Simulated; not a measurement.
**Formation energy and levels of the substitutional impurity Tl_Sr in SrO (Fm-3m)**

Charge states of Tl_Sr in SrO (Fm-3m), set against the band edges. Model: a cell of 54 host atoms with 1 Sr taken out and 1 Tl put in.

Main program and level: unnamed code; place-levels on r2SCAN runs: charge-transition levels and formation energies with image-charge correction and potential alignment at the atomic sites; PAW set soft_1.

**1. Set-up**

The cell holds 54 atoms: 26 Sr, 27 O and 1 Tl. Cell: a = 10.947 Å, b = 10.947 Å, c = 10.947 Å, α = 60.0°, β = 60.0°, γ = 60.0°. It derives from SrO (space group Fm-3m). Nearest the centre at fractional (0.500, 0.500, 0.500): Tl27 at 0.00 Å, O30 at 2.58 Å, O36 at 2.58 Å, O52 at 2.58 Å, O48 at 2.58 Å, O46 at 2.58 Å, O34 at 2.58 Å, Sr11 at 3.65 Å.

As a file:

```xyz
54
Lattice="0.0000 7.7404 7.7404 7.7404 0.0000 7.7404 7.7404 7.7404 0.0000" Properties=species:S:1:pos:R:3 pbc="T T T"
Sr    2.5801    2.5801    2.5801
O     0.0000    0.0000    0.0000
Sr    5.1603    5.1603    2.5801
O     2.5801    2.5801    0.0000
Sr    7.7404    7.7404    2.5801
O     5.1603    5.1603    0.0000
Sr    5.1603    2.5801    5.1603
O     2.5801    0.0000    2.5801
Sr    7.7404    5.1603    5.1603
O     5.1603    2.5801    2.5801
Sr   10.3205    7.7404    5.1603
O     7.7404    5.1603    2.5801
Sr    7.7404    2.5801    7.7404
O     5.1603    0.0000    5.1603
Sr   10.3205    5.1603    7.7404
O     7.7404    2.5801    5.1603
Sr   12.9007    7.7404    7.7404
O    10.3205    5.1603    5.1603
Sr    2.5801    5.1603    5.1603
O     0.0000    2.5801    2.5801
Sr    5.1603    7.7404    5.1603
O     2.5801    5.1603    2.5801
Sr    7.7404   10.3205    5.1603
O     5.1603    7.7404    2.5801
Sr    5.1603    5.1603    7.7404
O     2.5801    2.5801    5.1603
Tl    7.7404    7.7404    7.7404
O     5.1603    5.1603    5.1603
Sr   10.3205   10.3205    7.7404
O     7.7404    7.7404    5.1603
Sr    7.7404    5.1603   10.3205
O     5.1603    2.5801    7.7404
Sr   10.3205    7.7404   10.3205
O     7.7404    5.1603    7.7404
Sr   12.9007   10.3205   10.3205
O    10.3205    7.7404    7.7404
Sr    2.5801    7.7404    7.7404
O     0.0000    5.1603    5.1603
Sr    5.1603   10.3205    7.7404
O     2.5801    7.7404    5.1603
Sr    7.7404   12.9007    7.7404
O     5.1603   10.3205    5.1603
Sr    5.1603    7.7404   10.3205
O     2.5801    5.1603    7.7404
Sr    7.7404   10.3205   10.3205
O     5.1603    7.7404    7.7404
Sr   10.3205   12.9007   10.3205
O     7.7404   10.3205    7.7404
Sr    7.7404    7.7404   12.9007
O     5.1603    5.1603   10.3205
Sr   10.3205   10.3205   12.9007
O     7.7404    7.7404   10.3205
Sr   12.9007   12.9007   12.9007
O    10.3205   10.3205   10.3205
```

Known beforehand: the electronic dielectric constant, 3.86, and the static one, 21.43, computed on the host (DFPT, PBEsol, on the r2SCAN cell), and a cell off the functional's own equilibrium shifts the ionic part.

The cell's shortest repeat is 10.9 Å.

**2. Charge states**

A transition level is the Fermi level at which two charge states cost the same, so each charge needs its own total energy, at its own relaxed structure.

Random displacements of about 0.05 Å break the site symmetry at the start, so that the relaxation can reach a distorted minimum if there is one. Forces are taken at one point at (¼, ¼, ¼). The cell holds 1 electron more than the neutral one, with a uniform background that keeps it neutral on the whole.

The sampling was tested on the host first: at the k-points planned (1x1x1 shifted 0.25 0.25 0.25) its energy lies 0.003 eV an atom from the dense-mesh value, under the bound of 0.02 eV set for this test; that bounds the host's error, not the defect's.

One state's input; the others differ in charge, spin, start and seed, and in occupations where the table says so.

The input, qm1.relax/input.yaml:

```yaml
crystal:
  lattice:
    - [0.0, 2.58013597, 2.58013597]
    - [2.58013597, 0.0, 2.58013597]
    - [2.58013597, 2.58013597, 0.0]
  atoms:
    - { symbol: Sr, position: [0.5, 0.5, 0.5] }
    - { symbol: O, position: [0.0, 0.0, 0.0] }
  supercell: [3, 3, 3]
  defects: [{ substitution: { at: 26, symbol: Tl } }]
total_charge: -1
basis:
  ecutwfc: 500
  xc_grid: 2
hamiltonian:
  xc: r2scan
  pseudopotentials: { kind: paw, paw: { folder: soft_1 } }
kpoints:
  mp_grid: { grid: [1, 1, 1], shift: [0.25, 0.25, 0.25] }
scf:
  occupations: { method: fixed }
  max_iter: 60
output:
  forces: true
  charged_corrections: { epsilon: 3.86, static_epsilon: 21.43 }
relax:
  f_tol: 0.02
  max_steps: 80
  random_displacement: { amplitude: 0.05, seed: 2366 }
checkpoint:
  write: "../qm1.relax.run"
  compress: false
  write_wavefunctions: true
  write_every: 100000
```

Launch:

```bash
dft run input.yaml --threads 4 --pin off --max-ram 15073MiB --backend cpu --events-out ev --progress --plain --runs-dir out
```

Defect states can disperse in a cell of this size, so the energy is taken again at a 2×2×2 shifted mesh, on the relaxed structure.

The run of this state that the levels use, under r2SCAN:

The input, qm1.point/input.yaml:

```yaml
crystal:
  checkpoint: "../qm1.relax.run"
  host: checkpoint
total_charge: -1
basis:
  ecutwfc: 500
  xc_grid: 2
hamiltonian:
  xc: r2scan
  pseudopotentials: { kind: paw, paw: { folder: soft_1 } }
kpoints:
  mp_grid: { grid: [2, 2, 2], shift: [0.5, 0.5, 0.5] }
scf:
  occupations: { method: fermi_dirac, width: 0.01 }
  max_iter: 60
output:
  forces: true
  eigenvalues: true
  charged_corrections:
    epsilon: 3.86
    static_epsilon: 21.43
    defect_position: [0.5, 0.5, 0.5]
  eigenstates: { localisation: true }
  populations: true
  band_densities: [{ bands: [v1, v1] }, { bands: [c1, c1] }]
  write_density: true
  write_potential: true
  volumetric_format: npy
checkpoint:
  read: "../qm1.relax.run"
  write: "../qm1.point.run"
  compress: false
  write_wavefunctions: false
  write_every: 100000
```

Relaxations under r2SCAN at one point at (¼, ¼, ¼); times on 4 threads of Arm Neoverse V2, shared host:

| charge | moment (μB) | occupations | outcome | steps | largest displacement against the far atoms (Å) | time |
| --- | --- | --- | --- | --- | --- | --- |
| −1 | 0 | fixed | converged | 4 | 0.18 | 87 s |
| 0 | 1 | fixed | converged | 5 | 0.07 | 3.5 min |
| +1 | 0 | fixed | converged | 6 | 0.13 | 2 min |
| +1 | 2 | fixed | converged | 5 | 0.07 | 5.4 min |

Single points under r2SCAN at a 2×2×2 shifted mesh; times on 4 threads of Arm Neoverse V2, shared host:

| charge | moment (μB) | occupations | outcome | time |
| --- | --- | --- | --- | --- |
| −1 | 0 | fermi-dirac | converged | 1.8 min |
| 0 | 1 | fermi-dirac | converged | 4.1 min |
| +1 | 0 | fermi-dirac | converged | 1.8 min |
| +1 | 2 | fermi-dirac | converged | 5.4 min |

Distances (Å) from Tl27 to the nearest atoms after relaxation with r2SCAN:

| charge | moment (μB) | 1. | 2. | 3. | 4. | 5. | 6. |
| --- | --- | --- | --- | --- | --- | --- | --- |
| −1 | 0 | O 2.76 | O 2.76 | O 2.76 | O 2.76 | O 2.76 | O 2.77 |
| 0 | 1 | O 2.64 | O 2.65 | O 2.65 | O 2.65 | O 2.65 | O 2.66 |
| +1 | 0 | O 2.45 | O 2.45 | O 2.45 | O 2.45 | O 2.45 | O 2.45 |
| +1 | 2 | O 2.65 | O 2.65 | O 2.65 | O 2.65 | O 2.65 | O 2.65 |

**3. Placing the levels, r2SCAN**

A charged cell interacts with its images and the background, and its potential has another zero than the host's. place-levels removes the first by a point-charge model, screened by the static dielectric constant since the ions have relaxed around the charge, and the second by comparing potentials at atoms far from the defect.

The host is a run of the defect-free crystal in the same cutoffs, grids and k-points, so that basis and sampling errors cancel in part in the differences. Its band edges come from a run of the primitive cell that searches the zone for them. Chemical potentials are energies per atom of Sr (fcc) and Tl (hcp), run with the same functional and cutoff.

The input, levels.point.yaml:

```yaml
host:
  run: host.point.run
  levels_from: { run: edges.point.run }
states: [qm1.point.run, q0_M1.point.run, qp1.point.run, qp1_M2.point.run]
geometry_from:
  qm1.point.run: qm1.relax.run
  q0_M1.point.run: q0_M1.relax.run
  qp1.point.run: qp1.relax.run
  qp1_M2.point.run: qp1_M2.relax.run
chemical_potentials:
  Sr:
    energy: -3555.131429
    dataset: "<sha256 of the dataset>"
  Tl:
    energy: -11460.43654
    dataset: "<sha256 of the dataset>"
epsilon: 3.86
static_epsilon: 21.43
vertical:
  - { from: qm1.point.run, to: qm1.point_neutral.run }
  - { from: qp1.point.run, to: qp1.point_neutral.run }
  - { from: qp1_M2.point.run, to: qp1_M2.point_neutral.run }
```

Launch:

```bash
dft place-levels levels.point.yaml -- --threads 4 --pin off --max-ram 15073MiB
```

Numbers of over 12 decimals in the logs are rounded to 6 here.

What it wrote:

```text
[... repeated set-up lines and file paths are left out, and long positions are rounded to six places ...]
(+1/0) 1.436 eV above the valence edge, 2.363 eV under the conduction edge
(0/-1) 1.456 eV above the valence edge, 2.343 eV under the conduction edge
formation energy of charge +1: +3.465 eV with the Fermi level at the valence edge
formation energy of charge 0: +4.901 eV with the Fermi level at the valence edge
formation energy of charge -1: +6.357 eV with the Fermi level at the valence edge
vertical -1 to 0: no energy, since no alignment is typed
  the change from vertical[0].from (qm1.point.run) to vertical[0].to (qm1.point_neutral.run): by its potential at epsilon 3.86 it stands at 0.500 0.500 0.500, with an rms radius of about 3.0 Å (1.7 1.7 1.7 Å across the planes of the cell's vectors); [...]
vertical +1 to 0: no energy, since no alignment is typed
  the change from vertical[1].from (qp1.point.run) to vertical[1].to (qp1.point_neutral.run): by its potential at epsilon 3.86 it stands at 0.500 0.500 0.501, with an rms radius of about 2.6 Å (1.5 1.5 1.5 Å across the planes of the cell's vectors); [...]
vertical +1 to 0: no energy, since no alignment is typed
  the change from vertical[2].from (qp1_M2.point.run) to vertical[2].to (qp1_M2.point_neutral.run): by its potential at epsilon 3.86 it is spread over the cell along a vector, with an rms radius of about 7.5 Å (4.3 4.3 4.3 Å across the planes of the cell's [...]
  edges by r2scan of host.levels_from (edges.point.run), its mesh sampled to repeats of 32.84 Å (the valence edge +0.086 eV and the conduction edge -0.223 eV from those of the host's own run), gap 3.799 eV; the host is sampled to repeats of 21.89 Å
  the defect's cells are sampled to repeats of 21.89 Å, like sampling
  charge +1: -119340.3030 eV with its correction of +0.145 eV, at epsilon 21.43, aligned at sites: +0.0454 eV, mean over 21 atomic sites at or beyond 5.47 Å from the defect at [0.5000, 0.5000, 0.5000], with +0.000000 for the charge's moments and without [...]
  charge 0: +0.000 eV for its dipole among its images, +0.000 omitted
  charge -1: -119322.3790 eV with its correction of +0.079 eV, at epsilon 21.43, aligned at sites: +0.0200 eV, mean over 21 atomic sites at or beyond 5.47 Å from the defect at [0.5000, 0.5000, 0.5000], with -0.000000 for the charge's moments and without [...]
  charge +1: states[3] (qp1_M2.point.run) stands 1.572 eV higher, with a moment of 2.00 μB against 0.00
  states[3] (qp1_M2.point.run): levels filled in part (TS 0.010 eV): its energy is of no whole electron's
  of states[2] (qp1.point.run): its alignment with the host at atomic sites is doubtful: the cell is too small to show whether the defect's potential has decayed: take a larger one
  of states[1] (q0_M1.point.run): its alignment with the host at atomic sites is doubtful: the cell is too small to show whether the defect's potential has decayed: take a larger one; stability_check_not_made
  of states[0] (qm1.point.run): it parts from the run at its places by a charge that spreads by about 1.7 Å along one vector (1.5 Å or more is wide), by its potential at epsilon 3.86, taken for that of held ions (one typed too small widens it), where the cell [...]
  of states[3] (qp1_M2.point.run): it parts from the run at its places by a charge that spreads by about 4.3 Å along one vector (1.5 Å or more is wide), by its potential at epsilon 3.86, taken for that of held ions (one typed too small widens it), where the [...]
  of vertical[0].from (qm1.point.run): it parts from the run at its places by a charge that spreads by about 1.7 Å along one vector (1.5 Å or more is wide), by its potential at epsilon 3.86, taken for that of held ions (one typed too small widens it), where [...]
  of vertical[0].to (qm1.point_neutral.run): stability_check_not_made
  of vertical[1].to (qp1.point_neutral.run): stability_check_not_made
  vertical[2].from (qp1_M2.point.run): levels filled in part (TS 0.010 eV): its energy is of no whole electron's
  of vertical[2].from (qp1_M2.point.run): its moments are held at its close (magnetization.spin_locking), by a field of 0.544 eV a Bohr magneton, and its energy and levels are of the state that this holds: a run that lets them go can end lower; [...]
  of vertical[2].to (qp1_M2.point_neutral.run): it set out from the moments of a save, which an earlier run chose (saved_moments_taken); stability_check_not_made
```

Wall time 0.42 s (4 threads of Arm Neoverse V2, shared host).

Levels between the charges placed, in eV above the valence top:

|  | gap (eV) | (+1/0) | (0/−1) |
| --- | --- | --- | --- |
| r2SCAN | 3.80 | 1.44 | 1.46 |

Corrections by state:

| charge | moment (μB) | image terms and alignment (eV) | band filling (eV) | ε used | over the lowest of its charge, as the program ranks them, band filling apart (eV) |
| --- | --- | --- | --- | --- | --- |
| +1 | 0.0 | 0.145 | - | 21.43 | 0.000 |
| 0 | 1.0 | 0.000 | - | - | 0.000 |
| −1 | 0.0 | 0.079 | - | 21.43 | 0.000 |
| +1 | 2.0 | 0.063 | - | 21.43 | 1.572 |

The charged structures listed were also run neutral, and place-levels reads from each pair, by the potential or the spins, how wide the charge is by which they differ; that can be the carrier of either run.

| charge | rms radius (Å) | spread where it is widest against the cell (Å) | wide from (Å) | reading |
| --- | --- | --- | --- | --- |
| +1 | 2.6 | 1.48 | 1.55 | narrow |
| −1 | 3.0 | 1.75 | 1.55 | wide |

The neutral runs of these pairs need not share the spin of the lowest neutral state, and very wide values only mean spread over the cell.

From the program's caveats on the states, each cut to its opening words:

- charge +1, 0 (1 μB), −1, +1 (2 μB): its alignment with the host at atomic sites is doubtful: the cell is too small to show whether the defect's potential has decayed: take a larger one
- charge 0 (1 μB), +1 (2 μB): flagged: stability check not made
- charge −1: it parts from the run at its places by a charge that spreads by about 1.7 Å along one vector (1.5 Å or more is wide), by its potential at epsilon 3.86, taken [...]
- charge +1 (2 μB): it parts from the run at its places by a charge that spreads by about 4.3 Å along one vector (1.5 Å or more is wide), by its potential at epsilon 3.86, taken [...]
- charge +1 (2 μB): its moments are held at its close (magnetization.spin_locking), by a field of 0.544 eV a Bohr magneton, and its energy and levels are of the state that this [...]

The host's formation energy from the elements is -2.976 eV per atom; it sets how far the chemical potentials can move.

Limit set by the element alone; other compounds of these elements are not counted. Chemical potentials from the elements' reference states: O 0.00 eV, Sr -5.95 eV, Tl 0.00 eV. Formation energies (O-rich), with the Fermi level at the valence top and at the conduction bottom (gap 3.80 eV):

| charge | at valence top (eV) | at conduction bottom (eV) | correction included (eV) |
| --- | --- | --- | --- |
| +1 | -2.49 | 1.31 | 0.14 |
| 0 | -1.05 | -1.05 | 0.00 |
| −1 | 0.41 | -3.39 | 0.08 |

```
Fermi level (eV)  lowest formation energy (eV)
            0.00                         -2.49
            0.35                         -2.14
            0.69                         -1.80
            1.04                         -1.45
            1.38                         -1.11
            1.73                         -1.32
            2.07                         -1.67
            2.42                         -2.01
            2.76                         -2.36
            3.11                         -2.70
            3.45                         -3.05
            3.80                         -3.39
```

Limit set by the element alone; other compounds of these elements are not counted. Chemical potentials from the elements' reference states: Sr 0.00 eV, O -5.95 eV, Tl 0.00 eV. Formation energies (Sr-rich), with the Fermi level at the valence top and at the conduction bottom (gap 3.80 eV):

| charge | at valence top (eV) | at conduction bottom (eV) | correction included (eV) |
| --- | --- | --- | --- |
| +1 | 3.47 | 7.26 | 0.14 |
| 0 | 4.90 | 4.90 | 0.00 |
| −1 | 6.36 | 2.56 | 0.08 |

Fermi level (eV), lowest formation energy (eV) and a bar from the least value:
```
     0.00       3.47 ############
     0.35       3.81 ################
     0.69       4.16 #####################
     1.04       4.50 #########################
     1.38       4.85 ##############################
     1.73       4.63 ###########################
     2.07       4.28 #######################
     2.42       3.94 ##################
     2.76       3.59 ##############
     3.11       3.25 #########
     3.45       2.90 #####
     3.80       2.56
```

**4. Effect of the sampling**

The relaxations' own energies give the levels at their sampling, for comparison.

The input, levels.relax_mesh.yaml:

```yaml
host:
  run: host.relax.run
  levels_from: { run: edges.relax.run }
states: [qm1.relax.run, q0_M1.relax.run, qp1.relax.run, qp1_M2.relax.run]
chemical_potentials:
  Sr:
    energy: -3555.131429
    dataset: "<sha256 of the dataset>"
  Tl:
    energy: -11460.43654
    dataset: "<sha256 of the dataset>"
```

Launch:

```bash
dft place-levels levels.relax_mesh.yaml -- --threads 4 --pin off --max-ram 15073MiB
```

What it wrote:

```text
(+1/0) 1.421 eV above the valence edge, 2.378 eV under the conduction edge
(0/-1) 1.438 eV above the valence edge, 2.361 eV under the conduction edge
formation energy of charge +1: +3.468 eV with the Fermi level at the valence edge
formation energy of charge 0: +4.889 eV with the Fermi level at the valence edge
formation energy of charge -1: +6.327 eV with the Fermi level at the valence edge
  edges by r2scan of host.levels_from (edges.relax.run), its mesh sampled to repeats of 32.84 Å (the valence edge +0.075 eV and the conduction edge -0.477 eV from those of the host's own run), gap 3.799 eV; the host is sampled to repeats of 10.95 Å
[... the lines on each state left out ...]
```

Run time: 0.14 s. Hardware: 4 threads.

Levels between neighbouring charges, in eV above the valence top:

|  | gap (eV) | (+1/0) | (0/−1) |
| --- | --- | --- | --- |
| one point at (¼, ¼, ¼) | 3.80 | 1.42 | 1.44 |
| a 2×2×2 shifted mesh | 3.80 | 1.44 | 1.46 |

Going from one point at (¼, ¼, ¼) to a 2×2×2 shifted mesh moves the levels that carry no band-filling term by up to 0.02 eV and formation energies against the elements by up to 0.03 eV.

**5. Results**

```
gap of the host                                                          : 3.80 eV (r2SCAN)
level (plus 1/0)                                                         : 1.44 eV above the valence top
level (0/minus 1)                                                        : 1.46 eV above the valence top
lowest of the charges placed, just above the valence top (0.02 eV)       : +1
lowest of the charges placed, just below the conduction bottom (0.02 eV) : −1
lowest formation energy at mid-gap of the charges run, O-rich            : -1.49 eV
lowest formation energy at mid-gap of the charges run, Sr-rich           : 4.46 eV
```

In words: Of the charges placed (−1, 0 and +1), the lowest changes at 1.44 eV (+1/0) and 1.46 eV (0/−1) above the valence top, in a gap of 3.80 eV. Charges above +1 and below −1 were not placed, so these runs say nothing of levels that involve them. States placed: +1 at 0 μB and 2 μB; 0 at 1 μB; −1 at 0 μB. Other spin states or structures, where not listed, weren't placed. Tl is taken at its element; compounds, which aren't counted here, bound the chemical potentials and would shift these formation energies. The lowest formation energy (O-rich) is negative across the gap, so the defect would form by itself: these chemical potentials lie beyond what competing compounds allow, or the host is unstable against it. Going from one point at (¼, ¼, ¼) to a 2×2×2 shifted mesh moves the levels that carry no band-filling term by up to 0.02 eV and formation energies against the elements by up to 0.03 eV. The program doubts the alignment of potentials for at least one state, a sign that the cell is small. Keep in mind: r2SCAN makes the gap too small and tends to spread out bound carriers; where a gas molecule sets a chemical potential or the host's formation energy, its binding is uncorrected; spin–orbit coupling, which can matter with heavy atoms, is left out.

[Logs are printed without paths, hosts, clocks, repeated set-up lines and the standing remarks that a program may print on its own settings, such as how far it seeks lower states.]

[Hosts, paths, dates, database ids (printed as entryN), source tags and the programs' standing remarks are cut or masked in the printed files.]

[Where a table of states has a column of steps, it counts the stored structures, which are thinned; the runs took as many ionic steps or more.]

[A defect's name tells the site on which it was built; relaxed atoms can leave that site.]

[For some hosts the program warned that the k-mesh of the response run may be too coarse for force constants and the static dielectric constant; such warnings are not shown here.]
